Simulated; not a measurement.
## Pmmn (COD entry) TiNCl, displaced supercell (72 atoms): a reference run and its variants

The cell holds 72 atoms: 24 Ti, 24 N and 24 Cl. Cell: a = 13.553 Å, b = 12.283 Å, c = 7.803 Å, α = 90.0°, β = 90.0°, γ = 90.0°. It derives from TiNCl (Pmmn, COD entry), repeated 4×3×1. Pmmn (COD entry) TiNCl (cell 3.258, 3.937, 7.803, 90, 90, 90), 4 x 3 x 1 conventional cells, biaxial (x, y) strain +4 %; every coordinate displaced by a Gaussian of 0.03 Å.

Geometry: as in the input.

Reference run: Kohn-Sham DFT, PBE, PAW (set soft_2), plane waves, cutoff 420 eV, Γ point, fixed occupations.

| Property | Result |
| --- | --- |
| r.m.s. force component | 0.5389 eV/Å |
| pressure | -6.298 GPa |
| gap (highest filled to lowest empty level) | 0.5978 eV |
| SCF cycles | 11 |
| time | 5.7 s on 8 threads of Intel Xeon Platinum 8559C (Emerald Rapids), shared host |

**Question.** The same geometry is run again with each of these changes. How far do the results move, and how long does each run take?
- functional BLYP
- norm-conserving potentials (1240 eV)
- functional r2SCAN (500 eV)
- dispersion D4
- cutoff 250 eV
- k-mesh 2×2×2

Differences are against the plane-wave reference (Kohn-Sham DFT, PBE, PAW (set soft_2), plane waves), whose r.m.s. force component is 0.539 eV/Å. Energies are set beside the reference only for runs with its functional, potentials and electron count. The program adds a Pulay correction for the finite basis to its stress, so pressure follows the cutoff otherwise than in a code without one. Times are for 8 threads of Intel Xeon Platinum 8559C (Emerald Rapids), shared host. The reference's time includes ELF and grids, which some other runs skip.

| run | Δ force, r.m.s. (meV/Å) | share of r.m.s. force (%) | Δ energy (meV/atom) | Δ pressure (GPa) | Δ gap (eV) | cycles | time | host memory (GiB) |
| --- | --- | --- | --- | --- | --- | --- | --- | --- |
| reference | - | - | - | - | - | 11 | 5.7 s | 1.7 |
| functional BLYP | 106 | 19.7 | - | 3.45 | 0.0403 | 13 | 6 s | 1.7 |
| norm-conserving potentials (1240 eV) | 4.97 | 0.923 | - | 0.0017 | -0.0022 | 18 | 30 s | 6.0 |
| functional r2SCAN (500 eV) | 57.1 | 10.6 | - | -2.09 | 0.268 | 12 | 15 s | 3.6 |
| dispersion D4 | 27.4 | 5.08 | - | -2.14 | 0 | 11 | 5.5 s | 1.7 |
| cutoff 250 eV | 259 | 48.0 | 717 | -2.31 | -0.0036 | 12 | 3.2 s | 1.1 |
| k-mesh 2×2×2 | 30.1 | 5.58 | 0.168 | -0.0367 | -0.0041 | 11 | 57 s | 12 |

Among the changes of functional, dispersion, potentials or spin set against this reference, functional BLYP moves the forces most, by 106 meV/Å r.m.s. (20 %). Among numerical settings the force difference runs from 30 meV/Å (k-mesh 2×2×2) to 259 meV/Å (cutoff 250 eV). The tighter setting k-mesh 2×2×2 moves forces by 5.6 %, so the reference isn't converged in that respect. The main run has no spin polarisation, so moments on Ti can't form in it, and no Hubbard term.

[Hosts, paths, dates, database ids (printed as entryN), source tags and the programs' standing remarks are cut or masked in the printed files.]
